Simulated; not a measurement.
Records of electronic-structure calculations.

```xyz
2
Lattice="0.000 2.225 2.225 2.225 0.000 2.225 2.225 2.225 0.000" Properties=species:S:1:pos:R:3 pbc="T T T" subject="NbC (Niobocarbide, Fm-3m): phonons and vibrational spectra" method="DFT PBEsol, scalar-relativistic, plane waves, PAW; PAW set soft_1" program="unnamed code" settings_of_one_run="cutoff 420 eV, 16×16×16 k-mesh, 4×4×4 q-mesh, Methfessel-Paxton occupations, smearing width 0.2 eV, PAW set soft 1" cost="2 runs, 4.8 min in all on 4 threads of Intel Xeon Platinum 8488C (Sapphire Rapids), shared host (the runs of this entry)" notes="With no gap, or one that is small against the smearing, the frequencies hang on the k mesh and the smearing, most of all near Kohn anomalies. The phonon runs are without spin polarisation, although the cell has an odd electron count. The PAW files were made for PBE and serve the other functionals too. These are harmonic frequencies at zero temperature: anharmonic shifts, linewidths and thermal expansion are left out." space_group_within_0p01_a="Fm-3m" volume_per_atom="11.0 Å³" electronic_character="no gap on this mesh" highest_optical_mode_at_the_zone_centre_no_lo_to_term="545 cm⁻¹" lowest_optical_zone_centre_mode="545 cm⁻¹" lowest_mode_on_the_q_mesh_acoustic_modes_at_gamma_apart="113 cm⁻¹" highest_frequency_on_the_path_or_at_a_solved_wavevector="656 cm⁻¹" zero_point_energy_per_atom="72.0 meV" heat_capacity_at_300_k="18.3 J/(mol atoms K)" vibrational_entropy_at_300_k="17.5 J/(mol atoms K)" debye_temperature_second_moment="811 K" imaginary_modes_on_the_4x4x4_q_mesh="none"
Nb    0.000    0.000    0.000
C     2.225    2.225    2.225
```

[Logs are printed without paths, hosts, clocks, repeated set-up lines and the standing remarks that a program may print on its own settings, such as how far it seeks lower states.]

[Hosts, paths, dates, database ids (printed as entryN), source tags and the programs' standing remarks are cut or masked in the printed files.]
